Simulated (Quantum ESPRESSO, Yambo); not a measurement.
# Cu2O (Cuprite): bands and cutoff in G0W0 with Yambo, part 2 of 2

What does each rung of G0W0 on Cu2O (Cuprite) buy?

Quantum ESPRESSO 7.5 and Yambo 5.3.0; LDA and many-body steps on it, plane waves. Known limits of the many-body steps: not at the basis limit; d shell near the gap, gap tends to lie low; coarse k mesh.

So far. Step 2 (Empty states on the mesh, 4×4×4 mesh, 366 bands): On this mesh the gap is 0.508 eV. Step 4 (84 bands, 68 eV): The gap on the mesh goes from 0.51 eV to 1.37 eV, a correction of +0.87 eV.

The database entry behind the starting cell differs from later determinations by our own check (0.1 to 0.3 % short, probably kX units), so it need not match the best structure at ambient conditions.

In doubt: a PseudoDojo file used here is known to give poor structures and forces, which bears on pressures, cells, forces and phonons.

### Step 5. 175 bands, 136.1 eV

Level of this step: G0W0 on LDA, plane waves, norm-conserving pseudopotentials (Yambo).

The input, gw2.in:

```
HF_and_locXC
gw0
dyson
ppa
em1d
rim_cut
RandQpts= 1000000
RandGvec= 1 RL
EXXRLvcs= 76 Ry
VXCRLvcs= 304 Ry
Chimod= "HARTREE"
% BndsRnXp
 1 | 175 |
%
NGsBlkXp= 10 Ry
% LongDrXp
 1 | 1 | 1 |
%
% GbndRnge
 1 | 175 |
%
DysSolver= "n"
ExtendOut
PPAPntXp= 27.21138 eV
% QPkrange
 1 | 1 | 43 | 46 |
%
```

Command:

```
$ OMP_NUM_THREADS=1 mpirun -n 8 yambo -F gw2.in -J gw2 -C gw2 > gw2.log
```

Log:

```text
 Yambo, version 5.3.0

 [02] CORE Variables Setup
 =========================

  [... cell, symmetries and grids as in the set-up ...]

  [02.05] Energies & Occupations
  ==============================

  [X] === General ===
  [X] Electronic Temperature                        :  0.000000  0.000000 [eV K]
  [X] Bosonic    Temperature                        :  0.000000  0.000000 [eV K]
  [X] Finite Temperature mode                       : no
  [X] El. density                                   :  0.11383E+25 [cm-3]
  [X] Fermi Level                                   :  10.91996 [eV]

  [X] === Gaps and Widths ===
  [X] Conduction Band Min                           :  0.507931 [eV]
  [X] Valence Band Max                              :  0.000000 [eV]
  [X] Filled Bands                                  :   44
  [X] Empty Bands                                   :    45   366
  [X] Direct Gap                                    :  0.507931 [eV]
  [X] Direct Gap localized at k                     :  1
  [X] Indirect Gap                                  :  0.507931 [eV]
  [X] Indirect Gap between kpts                     :  1  1
  [X] Last valence band width                       :  0.668997 [eV]
  [X] 1st conduction band width                     :  1.887473 [eV]

 [03] Transferred momenta grid and indexing
 ==========================================

 IBZ Q-points                                      :  10
 BZ  Q-points                                      :   64

 K/Q-points units:
 rlu = crystal or reduced units; cc = cartesian coordinates; iku = interal k-units

 Q [ 1]         [rlu]:  0.000000  0.000000  0.000000
 Q [ 2]         [rlu]:  0.000000  0.000000  0.250000
 Q [ 3]         [rlu]:  0.000000  0.000000 -0.500000
[...]
X Optical Averaged directions                    : none

 [07] Local Exchange-Correlation + Non-Local Fock
 ================================================

 [VXC] Plane waves :   46753
 [EXS] Plane waves :   5887

 QP @ state[ 1 ] K range:  1  1
 QP @ state[ 1 ] b range:   43   46

 [xc] Functional : Slater exchange(X)+Perdew & Wang(C)
 [xc] LIBXC used to calculate xc functional
  PP Number of Atomic Species                      :  2
  NLCC RL compoments                               :   46753
  PP Number of Atomic Species                      :  2
  NLCC RL compoments                               :   46753

 [xc] E_xc :  -76.19107 [Ha]
      E_xc :  -152.3821 [Ry]

  Local XC kind (lXC) : Slater exchange(X)+Perdew & Wang(C)
  Non-Local XC kind (nlXC) : Hartree-Fock

  Corrections @ K [1] :  [eV]
 <43|nlXC|43> = -35.18527 -0.28159E-17 <43|lXC|43> = -29.28834  0.10031E-15
 <44|nlXC|44> = -35.18525  0.47656E-18 <44|lXC|44> = -29.28834 -0.18882E-15
 <45|nlXC|45> = -25.55016  0.49108E-18 <45|lXC|45> = -27.93615  0.75527E-15
 <46|nlXC|46> = -6.565774  0.22951E-17 <46|lXC|46> = -10.40199  0.000000

 [08] Dyson equation: Newton solver
 ==================================

  [08.01] G0W0 (W PPA)
  ====================

  [  GW  ] Bands range     :    1  175
  [GW/PPA] G damping       :  0.100000 [eV]

  QP @ state[ 1 ] K range:  1  1
  QP @ state[ 1 ] b range:   43   46

   Sc/G bands                                       :    1  175
   Sc/G damping                                     :  0.100000 ev
   Sc bands terminator                              : no
   Sx RL components                                 :   5887

   QP @ state[ 1 ] K range                          :  1  1
   QP @ state[ 1 ] b range                          :   43   46
   GF energies kind                                 : Slater exchange(X)+Perdew & Wang(C)
   GF WF`s kind                                     : Slater exchange(X)+Perdew & Wang(C)
   Xs energies kind                                 : Slater exchange(X)+Perdew & Wang(C)
   Xs WF`s kind                                     : Slater exchange(X)+Perdew & Wang(C)

 [11] Game Over & Game summary
```

Numbers from this step:

```yaml
g0w0_gap_on_the_points_computed: 1.359 eV
starting_gap_on_the_mesh: 0.5079 eV
k_of_the_valence_top: 0, 0, 0
k_of_the_conduction_bottom: 0, 0, 0
least_direct_g0w0_gap_on_the_computed_points: 1.359 eV
z_at_the_valence_top: 0.7342
z_at_the_conduction_bottom: 0.7426
```

Against G0W0 in Yambo (4×4×4 mesh, 84 bands, screening to 68 eV, Godby-Needs plasmon pole), the gap moves by −0.014 eV.

### Step 6. 366 bands, 204.1 eV

The input, gw3.in:

```
HF_and_locXC
gw0
dyson
ppa
em1d
rim_cut
RandQpts= 1000000
RandGvec= 1 RL
EXXRLvcs= 76 Ry
VXCRLvcs= 304 Ry
Chimod= "HARTREE"
% BndsRnXp
 1 | 366 |
%
NGsBlkXp= 15 Ry
% LongDrXp
 1 | 1 | 1 |
%
% GbndRnge
 1 | 366 |
%
DysSolver= "n"
ExtendOut
PPAPntXp= 27.21138 eV
% QPkrange
 1 | 1 | 43 | 46 |
%
```

Command:

```
$ OMP_NUM_THREADS=1 mpirun -n 8 yambo -F gw3.in -J gw3 -C gw3 > gw3.log
```

Log:

```text
 Yambo, version 5.3.0

 [02] CORE Variables Setup
 =========================

  [... cell, symmetries and grids as in the set-up ...]

  [02.05] Energies & Occupations
  ==============================

  [X] === General ===
  [X] Electronic Temperature                        :  0.000000  0.000000 [eV K]
  [X] Bosonic    Temperature                        :  0.000000  0.000000 [eV K]
  [X] Finite Temperature mode                       : no
  [X] El. density                                   :  0.11383E+25 [cm-3]
[...]
Sc/G damping                                     :  0.100000 ev
   Sc bands terminator                              : no
   Sx RL components                                 :   5887

   QP @ state[ 1 ] K range                          :  1  1
   QP @ state[ 1 ] b range                          :   43   46
   GF energies kind                                 : Slater exchange(X)+Perdew & Wang(C)
   GF WF`s kind                                     : Slater exchange(X)+Perdew & Wang(C)
   Xs energies kind                                 : Slater exchange(X)+Perdew & Wang(C)
   Xs WF`s kind                                     : Slater exchange(X)+Perdew & Wang(C)

 [11] Game Over & Game summary
```

This step gave:

```yaml
g0w0_gap_on_the_points_computed: 1.380 eV
starting_gap_on_the_mesh: 0.5079 eV
k_of_the_valence_top: 0, 0, 0
k_of_the_conduction_bottom: 0, 0, 0
least_direct_g0w0_gap_on_the_computed_points: 1.380 eV
```

Against G0W0 in Yambo (4×4×4 mesh, 175 bands, screening to 136.1 eV, Godby-Needs plasmon pole), the gap moves by +0.021 eV.

### Step 7. Side by side

```tsv
run	mesh	bands	screening cutoff (eV)	DFT gap (eV)	gap on the mesh (eV)	direct (eV)
84 bands, 68 eV	4×4×4	84	68	0.508	1.373	1.373
175 bands, 136.1 eV	4×4×4	175	136.1	0.508	1.359	1.359
366 bands, 204.1 eV	4×4×4	366	204.1	0.508	1.380	1.380
```

### Step 8. Outcome

| Quantity | Value |
| --- | --- |
| 84 bands, 68 eV | 1.373 eV |
| 175 bands, 136.1 eV | 1.359 eV |
| 366 bands, 204.1 eV | 1.380 eV |
| known limits | not at the basis limit; d shell near the gap, gap tends to lie low; coarse k mesh |

From the first rung to the last the gap moves by +0.01 eV. The gap turns back along the series, so no limit is drawn from it. In the G0W0 runs levels were corrected at 1 k point alone, so a gap called «on the mesh» is the least over those, and an edge elsewhere would be missed. The 4×4×4 mesh is coarse for this cell, which bears on the long-range parts of exchange and screening. A d shell, filled or nearly so, lies near the gap. One-shot GW converges very slowly in bands there, not always from below, and on a semilocal start the gap tends to come out low; starts rich in exact exchange can overshoot instead.

[Paths, hosts, dates, memory and timing lines, banners, echoed tables and standing remarks are left out of the program output.]

[Logs are printed without paths, hosts, clocks, repeated set-up lines and the standing remarks that a program may print on its own settings, such as how far it seeks lower states.]

[Runs of the session that timed out or met a known fault of the program may be left out.]

[Hosts, paths, dates, database ids (printed as entryN), source tags and the programs' standing remarks are cut or masked in the printed files.]
